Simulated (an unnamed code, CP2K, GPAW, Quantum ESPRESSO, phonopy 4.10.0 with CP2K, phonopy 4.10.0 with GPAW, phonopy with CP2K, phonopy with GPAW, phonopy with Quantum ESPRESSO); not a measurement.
# GaP (F-43m): zone-centre modes from displaced atoms, part 2 of 2

Aim: the zone-centre modes of GaP (F-43m) from the forces on displaced atoms, in more than one program.

Quantum ESPRESSO 7.5; DFT PBE, scalar-relativistic, plane waves, PseudoDojo norm-conserving pseudopotentials (first level; the others are named where they enter).

So far. Step 5 (Force constants by phonopy, Quantum ESPRESSO PBE (own …): The lowest optical mode at Γ lies at 345 cm⁻¹. Step 7 (Forces on displaced atoms, GPAW PBE (own cell)): The largest force component is 0.069 eV/Å.

## 8. Force constants by phonopy, GPAW PBE (own cell)

Level of this step: DFT PBE, scalar-relativistic, plane waves, GPAW PAW setups (phonopy 4.10.0 with GPAW).

phonons.py

```python
import numpy as np
import phonopy

ph = phonopy.load('phonopy_disp.yaml', produce_fc=False, is_nac=False)
f = np.load('forces.npy')
ph.forces = f - f.mean(axis=1, keepdims=True)
ph.produce_force_constants()
ph.symmetrize_force_constants()
ph.run_qpoints([[0, 0, 0]])
print('THz', np.round(ph.qpoints.frequencies[0], 3))
ph.set_irreps([0, 0, 0], degeneracy_tolerance=0.05)
ph.show_irreps()
```

Command:

```console
> python phonons.py
```

What it wrote:

```text
THz [-0.     0.     0.    10.578 10.578 10.578]

-------------------------------
  Irreducible representations
-------------------------------
q-point: [0. 0. 0.]
Point group: -43m
Point group at q-point: -43m

Original rotation matrices:

     1         2         3         4         5         6
 --------  --------  --------  --------  --------  --------
  1  0  0   0  1  0   0  0  1  -1 -1 -1  -1 -1 -1   1  0  0
  0  1  0   0  0  1  -1 -1 -1   1  0  0   0  0  1  -1 -1 -1
  0  0  1  -1 -1 -1   1  0  0   0  1  0   0  1  0   0  0  1

     7         8         9        10        11        12
 --------  --------  --------  --------  --------  --------
  0  1  0   0  0  1  -1 -1 -1   1  0  0   0  1  0   0  0  1
  1  0  0   0  1  0   1  0  0   0  1  0   0  0  1  -1 -1 -1
 -1 -1 -1   1  0  0   0  0  1  -1 -1 -1   1  0  0   0  1  0

    13        14        15        16        17        18
 --------  --------  --------  --------  --------  --------
  1  0  0   0  1  0   0  0  1  -1 -1 -1   0  1  0   0  0  1
 -1 -1 -1   1  0  0   0  1  0   0  0  1  -1 -1 -1   1  0  0
  0  1  0   0  0  1  -1 -1 -1   1  0  0   0  0  1  -1 -1 -1

    19        20        21        22        23        24
 --------  --------  --------  --------  --------  --------
 -1 -1 -1   1  0  0   0  0  1  -1 -1 -1   1  0  0   0  1  0
  0  1  0   0  0  1   1  0  0   0  1  0   0  0  1  -1 -1 -1
  1  0  0   0  1  0   0  1  0   0  0  1  -1 -1 -1   1  0  0

Transformation matrix:

 0.000  0.500  0.500
-0.500 -0.500  0.000
 0.500  0.000  0.500

Rotation matrices after transformation matrix:

     E        S4        C2        S4        C2        sgd
 --------  --------  --------  --------  --------  --------
  1  0  0   0  1  0  -1  0  0   0 -1  0   1  0  0   0  1  0
  0  1  0  -1  0  0   0 -1  0   1  0  0   0 -1  0   1  0  0
  0  0  1   0  0 -1   0  0  1   0  0 -1   0  0 -1   0  0  1

    C2        sgd       C3        sgd       C3        S4
 --------  --------  --------  --------  --------  --------
 -1  0  0   0 -1  0   0  0  1   0  0 -1   0  0  1   0  0 -1
  0  1  0  -1  0  0   1  0  0   0  1  0  -1  0  0   0 -1  0
  0  0 -1   0  0  1   0  1  0  -1  0  0   0 -1  0   1  0  0

    C3        sgd       C3        S4        C3        S4
 --------  --------  --------  --------  --------  --------
  0  0 -1   0  0  1   0  0 -1   0  0  1   0  1  0  -1  0  0
  1  0  0   0  1  0  -1  0  0   0 -1  0   0  0  1   0  0 -1
  0 -1  0   1  0  0   0  1  0  -1  0  0   1  0  0   0  1  0

    C3        sgd       C3        sgd       C3        S4
 --------  --------  --------  --------  --------  --------
  0 -1  0   1  0  0   0 -1  0   1  0  0   0  1  0  -1  0  0
  0  0  1   0  0 -1   0  0 -1   0  0  1   0  0 -1   0  0  1
 -1  0  0   0 -1  0   1  0  0   0  1  0  -1  0  0   0 -1  0

Character table:

  1 (  -0.000): T2
    ( 3,   0.0) ( 1, 180.0) ( 1, 180.0) ( 1, 180.0) ( 1, 180.0) ( 1,   0.0)
    ( 1, 180.0) ( 1,   0.0) ( 0,   0.0) ( 1,   0.0) ( 0,   0.0) ( 1, 180.0)
    ( 0,   0.0) ( 1,   0.0) ( 0,   0.0) ( 1, 180.0) ( 0,   0.0) ( 1, 180.0)
    ( 0,   0.0) ( 1,   0.0) ( 0,   0.0) ( 1,   0.0) ( 0,   0.0) ( 1, 180.0)

  4 (  10.578): T2
    ( 3,   0.0) ( 1, 180.0) ( 1, 180.0) ( 1, 180.0) ( 1, 180.0) ( 1,   0.0)
    ( 1, 180.0) ( 1,   0.0) ( 0,   0.0) ( 1,   0.0) ( 0,   0.0) ( 1, 180.0)
    ( 0,   0.0) ( 1,   0.0) ( 0,   0.0) ( 1, 180.0) ( 0,   0.0) ( 1, 180.0)
    ( 0,   0.0) ( 1,   0.0) ( 0,   0.0) ( 1,   0.0) ( 0,   0.0) ( 1, 180.0)
```

Worked out from the results:

```yaml
highest_optical_zone_centre_mode_no_lo_to_term: 352.9 cm⁻¹
lowest_optical_zone_centre_mode: 352.9 cm⁻¹
```

No LO-TO term; unit eigenvectors of the mass-weighted matrix. Modes at Γ, with each element's share of the kinetic energy:

```csv
mode,frequency (cm⁻¹),symmetry,Ga %,P %
1,0.0,T2,69,31
2,0.0,T2,69,31
3,0.0,T2,69,31
4,352.9,T2,31,69
5,352.9,T2,31,69
6,352.9,T2,31,69
```

The highest optical mode goes from 345 cm⁻¹ in the first level to 353 cm⁻¹, in a cell 2.0 % larger.

## 9. The two compared: Quantum ESPRESSO PBE PseudoDojo 72 (own cell) and GPAW PBE 500 (own cell)

Both runs label their modes, so like is set beside like.

Numbers from this step:

```yaml
root_mean_square_difference: 7.88 cm⁻¹
largest_difference: 7.88 cm⁻¹
```

Optical modes, paired by symmetry label. Frequencies side by side, by row:

```csv
q (reciprocal lattice),mode,Quantum ESPRESSO PBE PseudoDojo 72 (own cell) (cm⁻¹),GPAW PBE 500 (own cell) (cm⁻¹)
0 0 0,4,345,352.9
0 0 0,5,345,352.9
0 0 0,6,345,352.9
```

The largest difference on the solved modes is 7.9 cm⁻¹, 2.3 % of the first level's highest frequency, on a mode that goes from 345 to 353 cm⁻¹.

## 10. Displaced cells, CP2K PBE DZVP-MOLOPT-SR-GTH

Gaussian orbitals (DZVP-MOLOPT-SR-GTH) carry the states and a plane-wave grid the density; both limit the forces.

This step: DFT PBE, Gaussian and plane waves, DZVP-MOLOPT-SR-GTH basis, GTH pseudopotentials (CP2K 2026.2).

forces.py

```python
import os
import numpy as np
from ase.io import read, write
from ase.units import Rydberg
from ase.calculators.cp2k import CP2K
from glob import glob

INP = '''&FORCE_EVAL
 &DFT
  &XC
   &XC_FUNCTIONAL PBE
   &END
  &END
  &MGRID
   REL_CUTOFF 60
  &END
  &QS
   EPS_DEFAULT 1E-12
  &END
  &KPOINTS
   SCHEME MONKHORST-PACK 8 8 8
   GAMMA_CENTERED T
  &END
  &SCF
   EPS_SCF 2E-8
   SCF_GUESS ATOMIC
   ADDED_MOS 8
   &DIAGONALIZATION
   &END
   &MIXING
    METHOD BROYDEN_MIXING
    ALPHA 0.2
    NBUFFER 10
   &END
   &SMEAR
    METHOD FERMI_DIRAC
    ELECTRONIC_TEMPERATURE 300
   &END
  &END
 &END
&END'''

def calculator(label):
    return CP2K(command='mpirun -n 4 cp2k.psmp -s', label=label, xc=None, basis_set='DZVP-MOLOPT-SR-GTH', basis_set_file='BASIS_MOLOPT',
                potential_file='GTH_POTENTIALS', pseudo_potential='GTH-PBE', cutoff=1200 * Rydberg, max_scf=200,
                stress_tensor=False, print_level='MEDIUM', inp=INP)

forces = []
for name in sorted(glob('POSCAR-*')):
    atoms = read(name, format='vasp')
    atoms.calc = calculator(name.replace('POSCAR', 'disp'))
    forces.append(atoms.get_forces())
    print(name, 'energy', round(atoms.get_potential_energy(), 6), 'eV  largest force', round(float(abs(forces[-1]).max()), 5), 'eV/A', flush=True)
    atoms.calc.close()
np.save('forces.npy', np.array(forces))
```

POSCAR

```
Ga P 
 1.0000000000000000
     0.0000000000000000    2.7541119999999997    2.7541120000000001
     2.7541120000000001    0.0000000000000000    2.7541119999999992
     2.7541120000000001    2.7541119999999992    0.0000000000000000
 Ga  P  
   1   1
Direct
  0.0000000000000000  0.0000000000000000  0.0000000000000000
  0.2500000000000000  0.2500000000000001  0.2500000000000000
```

displace.py

```python
import phonopy
from phonopy.interface.calculator import read_crystal_structure, write_supercells_with_displacements

cell, info = read_crystal_structure('POSCAR', interface_mode='vasp')
ph = phonopy.Phonopy(cell, supercell_matrix=[1, 1, 1], primitive_matrix='P')
ph.generate_displacements(distance=0.01)
write_supercells_with_displacements('vasp', ph.supercell, ph.supercells_with_displacements)
ph.save('phonopy_disp.yaml')
print(len(ph.supercells_with_displacements), 'displaced supercells of', len(ph.supercell), 'atoms')
```

Command:

```console
> python displace.py
> python forces.py
```

What it wrote:

```text
POSCAR-001 energy -2209.820202 eV  largest force 0.06811 eV/A
POSCAR-002 energy -2209.820182 eV  largest force 0.06811 eV/A
```

Numbers from this step:

```
net force left over, by displaced cell : 0.00234, 0 eV/Å
```

The largest force component is 0.068 eV/Å.

## 11. Force constants by phonopy, CP2K PBE DZVP-MOLOPT-SR-GTH

phonons.py is that of step 8.

Command:

```console
> python phonons.py
```

What it wrote:

```text
THz [ 0.     0.     0.    10.432 10.432 10.432]

-------------------------------
  Irreducible representations
-------------------------------
q-point: [0. 0. 0.]
Point group: -43m
Point group at q-point: -43m

Original rotation matrices:

     1         2         3         4         5         6
 --------  --------  --------  --------  --------  --------
  1  0  0   0  1  0   0  0  1  -1 -1 -1  -1 -1 -1   1  0  0
  0  1  0   0  0  1  -1 -1 -1   1  0  0   0  0  1  -1 -1 -1
  0  0  1  -1 -1 -1   1  0  0   0  1  0   0  1  0   0  0  1

     7         8         9        10        11        12
 --------  --------  --------  --------  --------  --------
[...]
13        14        15        16        17        18
 --------  --------  --------  --------  --------  --------
[...]
19        20        21        22        23        24
[...]
Transformation matrix:

 0.000  0.500  0.500
-0.500 -0.500  0.000
 0.500 -0.000  0.500

Rotation matrices after transformation matrix:

     E        S4        C2        S4        C2        sgd
[...]
C2        sgd       C3        sgd       C3        S4
[...]
C3        sgd       C3        S4        C3        S4
 --------  --------  --------  --------  --------  --------
[...]
C3        sgd       C3        sgd       C3        S4
 --------  --------  --------  --------  --------  --------
[...]
0  0  1   0  0 -1   0  0 -1   0  0  1   0  0 -1   0  0  1
 -1  0  0   0 -1  0   1  0  0   0  1  0  -1  0  0   0 -1  0

Character table:

  1 (  -0.000): T2
    ( 3,   0.0) ( 1, 180.0) ( 1, 180.0) ( 1, 180.0) ( 1, 180.0) ( 1,   0.0)
    ( 1, 180.0) ( 1,   0.0) ( 0,   0.0) ( 1,   0.0) ( 0,   0.0) ( 1, 180.0)
    ( 0,   0.0) ( 1,   0.0) ( 0,   0.0) ( 1, 180.0) ( 0,   0.0) ( 1, 180.0)
[...]
4 (  10.432): T2
[...]
( 0,   0.0) ( 1,   0.0) ( 0,   0.0) ( 1, 180.0) ( 0,   0.0) ( 1, 180.0)
    ( 0,   0.0) ( 1,   0.0) ( 0,   0.0) ( 1,   0.0) ( 0,   0.0) ( 1, 180.0)
```

Numbers from this step:

| Property | Result |
| --- | --- |
| highest optical zone-centre mode (no LO-TO term) | 348.0 cm⁻¹ |
| lowest optical zone-centre mode | 348.0 cm⁻¹ |

No LO-TO term; unit eigenvectors of the mass-weighted matrix. Modes at Γ, with each element's share of the kinetic energy:

| mode | frequency (cm⁻¹) | symmetry | Ga % | P % |
| --- | --- | --- | --- | --- |
| 1 | 0.0 | T2 | 69 | 31 |
| 2 | 0.0 | T2 | 69 | 31 |
| 3 | 0.0 | T2 | 69 | 31 |
| 4 | 348.0 | T2 | 31 | 69 |
| 5 | 348.0 | T2 | 31 | 69 |
| 6 | 348.0 | T2 | 31 | 69 |

The highest optical mode goes from 345 cm⁻¹ in the first level to 348 cm⁻¹ in the same cell.

## 12. Side by side: Quantum ESPRESSO PBE PseudoDojo 72 (own cell) and CP2K PBE DZVP-MOLOPT-SR-GTH 1200

Modes are paired by rank here, not by symmetry.

Numbers from this step:

```
root-mean-square difference : 3 cm⁻¹
largest difference          : 3 cm⁻¹
```

Mode numbers are those of the first run; the acoustic modes at Γ are left out. Frequencies side by side, by row:

| q (reciprocal lattice) | mode | Quantum ESPRESSO PBE PseudoDojo 72 (own cell) (cm⁻¹) | CP2K PBE DZVP-MOLOPT-SR-GTH 1200 (cm⁻¹) |
| --- | --- | --- | --- |
| 0 0 0 | 4 | 345 | 348 |
| 0 0 0 | 5 | 345 | 348 |
| 0 0 0 | 6 | 345 | 348 |

The largest difference on the solved modes is 3.0 cm⁻¹, 0.87 % of the first level's highest frequency.

## 13. Displaced cells, CP2K GFN1-xTB

Extended tight binding keeps a minimal basis and fitted matrix elements, to save cost against DFT; its parameters were fitted to molecules.

This step: GFN1-xTB tight binding, periodic (CP2K 2026.2).

forces.py

```python
import os
import numpy as np
from ase.io import read, write
from ase.calculators.cp2k import CP2K
from glob import glob

INP = '''&FORCE_EVAL
 &DFT
  &QS
   METHOD xTB
   EPS_DEFAULT 1E-12
   &XTB
    GFN_TYPE 1
    DO_EWALD T
    CHECK_ATOMIC_CHARGES F
   &END
  &END
  &POISSON
   &EWALD
    EWALD_TYPE SPME
    ALPHA 1.0
    GMAX 75
   &END
  &END
  &KPOINTS
   SCHEME MONKHORST-PACK 8 8 8
   GAMMA_CENTERED T
  &END
  &SCF
   EPS_SCF 1E-6
   SCF_GUESS ATOMIC
   ADDED_MOS 8
   &DIAGONALIZATION
   &END
   &MIXING
    METHOD BROYDEN_MIXING
    ALPHA 0.2
    NBUFFER 10
   &END
   &SMEAR
    METHOD FERMI_DIRAC
    ELECTRONIC_TEMPERATURE 300
   &END
  &END
 &END
&END'''

def calculator(label):
    return CP2K(command='mpirun -n 4 cp2k.psmp -s', label=label, xc=None, basis_set=None, basis_set_file=None, potential_file=None,
                pseudo_potential=None, cutoff=None, max_scf=200, poisson_solver=None, stress_tensor=False, print_level='MEDIUM', inp=INP)

forces = []
for name in sorted(glob('POSCAR-*')):
    atoms = read(name, format='vasp')
    atoms.calc = calculator(name.replace('POSCAR', 'disp'))
    forces.append(atoms.get_forces())
    print(name, 'energy', round(atoms.get_potential_energy(), 6), 'eV  largest force', round(float(abs(forces[-1]).max()), 5), 'eV/A', flush=True)
    atoms.calc.close()
np.save('forces.npy', np.array(forces))
```

POSCAR is that of step 10.

displace.py: that of step 10 with these lines changed.

```diff
@@ -5,3 +5,3 @@
 ph = phonopy.Phonopy(cell, supercell_matrix=[1, 1, 1], primitive_matrix='P')
-ph.generate_displacements(distance=0.01)
+ph.generate_displacements(distance=0.03)
 write_supercells_with_displacements('vasp', ph.supercell, ph.supercells_with_displacements)
```

Command:

```console
> python displace.py
> python forces.py
```

What it wrote:

```text
POSCAR-001 energy -109.263364 eV  largest force 0.2518 eV/A
POSCAR-002 energy -109.263364 eV  largest force 0.2518 eV/A
```

Worked out from the results:

```
net force left over, by displaced cell : 0, 0 eV/Å
```

The largest force component is 0.25 eV/Å.

## 14. From forces to phonons, CP2K GFN1-xTB

phonons.py is that of step 11.

Command:

```console
> python phonons.py
```

What it wrote:

```text
THz [-0.     0.     0.    11.631 11.631 11.631]

-------------------------------
  Irreducible representations
-------------------------------
q-point: [0. 0. 0.]
Point group: -43m
Point group at q-point: -43m

Original rotation matrices:

     1         2         3         4         5         6
 --------  --------  --------  --------  --------  --------
  1  0  0   0  1  0   0  0  1  -1 -1 -1  -1 -1 -1   1  0  0
  0  1  0   0  0  1  -1 -1 -1   1  0  0   0  0  1  -1 -1 -1
  0  0  1  -1 -1 -1   1  0  0   0  1  0   0  1  0   0  0  1

     7         8         9        10        11        12
 --------  --------  --------  --------  --------  --------
[...]
13        14        15        16        17        18
 --------  --------  --------  --------  --------  --------
[...]
19        20        21        22        23        24
[...]
Transformation matrix:

 0.000  0.500  0.500
-0.500 -0.500  0.000
 0.500 -0.000  0.500

Rotation matrices after transformation matrix:

     E        S4        C2        S4        C2        sgd
[...]
C2        sgd       C3        sgd       C3        S4
[...]
C3        sgd       C3        S4        C3        S4
 --------  --------  --------  --------  --------  --------
[...]
C3        sgd       C3        sgd       C3        S4
 --------  --------  --------  --------  --------  --------
[...]
0  0  1   0  0 -1   0  0 -1   0  0  1   0  0 -1   0  0  1
 -1  0  0   0 -1  0   1  0  0   0  1  0  -1  0  0   0 -1  0

Character table:

  1 (  -0.000): T2
    ( 3,   0.0) ( 1, 180.0) ( 1, 180.0) ( 1, 180.0) ( 1, 180.0) ( 1,   0.0)
    ( 1, 180.0) ( 1,   0.0) ( 0,   0.0) ( 1,   0.0) ( 0,   0.0) ( 1, 180.0)
    ( 0,   0.0) ( 1,   0.0) ( 0,   0.0) ( 1, 180.0) ( 0,   0.0) ( 1, 180.0)
[...]
4 (  11.631): T2
[...]
( 0,   0.0) ( 1,   0.0) ( 0,   0.0) ( 1, 180.0) ( 0,   0.0) ( 1, 180.0)
    ( 0,   0.0) ( 1,   0.0) ( 0,   0.0) ( 1,   0.0) ( 0,   0.0) ( 1, 180.0)
```

Worked out from the results:

```yaml
highest_optical_zone_centre_mode_no_lo_to_term: 388.0 cm⁻¹
lowest_optical_zone_centre_mode: 388.0 cm⁻¹
```

No LO-TO term; unit eigenvectors of the mass-weighted matrix. The modes at Γ (shares of kinetic energy by element, %):

```
mode  frequency (cm⁻¹)  symmetry  Ga %  P %
   1               0.0        T2    69   31
   2               0.0        T2    69   31
   3               0.0        T2    69   31
   4             388.0        T2    31   69
   5             388.0        T2    31   69
   6             388.0        T2    31   69
```

The highest optical mode goes from 345 cm⁻¹ in the first level to 388 cm⁻¹ in the same cell, which was relaxed with PBE and not with GFN1-xTB.

## 15. The two compared: Quantum ESPRESSO PBE PseudoDojo 72 (own cell) and CP2K GFN1-xTB

Worked out from the results:

```
root-mean-square difference : 42.99 cm⁻¹
largest difference          : 42.99 cm⁻¹
```

Optical modes, paired by symmetry label. Frequencies side by side, by row:

```
q (reciprocal lattice)  mode  Quantum ESPRESSO PBE PseudoDojo 72 (own cell) (cm⁻¹)  CP2K GFN1-xTB (cm⁻¹)
                 0 0 0     4                                                   345                   388
                 0 0 0     5                                                   345                   388
                 0 0 0     6                                                   345                   388
```

The largest difference on the solved modes is 43.0 cm⁻¹, 12 % of the first level's highest frequency, on a mode that goes from 345 to 388 cm⁻¹.

## 16. The ladder

Results are set side by side.

Optical modes at the zone centre, no LO-TO term. Levels:

| level | volume (Å³/atom) | highest (cm⁻¹) | median (cm⁻¹) | lowest optical (cm⁻¹) | imaginary modes |
| --- | --- | --- | --- | --- | --- |
| Quantum ESPRESSO PBE PseudoDojo 72 (own cell) | 20.89 | 345 | 345 | 345 | 0 |
| GPAW PBE 500 (own cell) | 21.3 | 352.9 | 352.9 | 352.9 | 0 |
| CP2K PBE DZVP-MOLOPT-SR-GTH 1200 | 20.89 | 348 | 348 | 348 | 0 |
| CP2K GFN1-xTB | 20.89 | 388 | 388 | 388 | 0 |

The highest mode spans 345.0 to 388.0 cm⁻¹ over the rows.

## 17. What came out

- space group after relaxation: F-43m
- highest and lowest optical mode, Quantum ESPRESSO PBE PseudoDojo 72 (own cell): 345 and 345 cm⁻¹
- highest and lowest optical mode, GPAW PBE 500 (own cell): 353 and 353 cm⁻¹
- highest and lowest optical mode, CP2K PBE DZVP-MOLOPT-SR-GTH 1200: 348 and 348 cm⁻¹
- highest and lowest optical mode, CP2K GFN1-xTB: 388 and 388 cm⁻¹
- highest optical zone-centre mode (no LO-TO term) (first level): 345.0 cm⁻¹

With Quantum ESPRESSO PBE the optical modes of GaP at the zone centre lie at 345 cm⁻¹, so it is stable at Γ. Without the LO-TO term the highest polar mode is the transverse one. In the first level's cell, CP2K PBE DZVP-MOLOPT-SR-GTH 1200 misses Quantum ESPRESSO PBE PseudoDojo 72 by 0.87 %, and CP2K GFN1-xTB, the farthest, misses it by 12 % of its highest frequency (root mean square). Each in its own relaxed cell, GPAW PBE 500 misses Quantum ESPRESSO PBE PseudoDojo 72 by 2.3 % of its highest frequency (root mean square). Of the further levels GPAW PBE 500 (own cell) and CP2K PBE DZVP-MOLOPT-SR-GTH 1200 stand closest, 1.4 % apart by the same measure. Where modes are paired by rank, a crossing of modes can hide larger changes than these shares show. No row of the table has an imaginary mode at the zone centre; other wavevectors were not solved. No LO-TO term was added to the displaced-cell results, so polar modes near Γ lack their splitting. Fitted and semiempirical models are trusted only near the systems that they were fitted to. These are harmonic frequencies at zero temperature: anharmonic shifts and linewidths and thermal expansion are left out.

[Host names and launcher messages were left out of these logs when they were recorded.]

[Logs are printed without paths, hosts, clocks, repeated set-up lines and the standing remarks that a program may print on its own settings, such as how far it seeks lower states.]

[Hosts, paths, dates, database ids (printed as entryN), source tags and the programs' standing remarks are cut or masked in the printed files.]
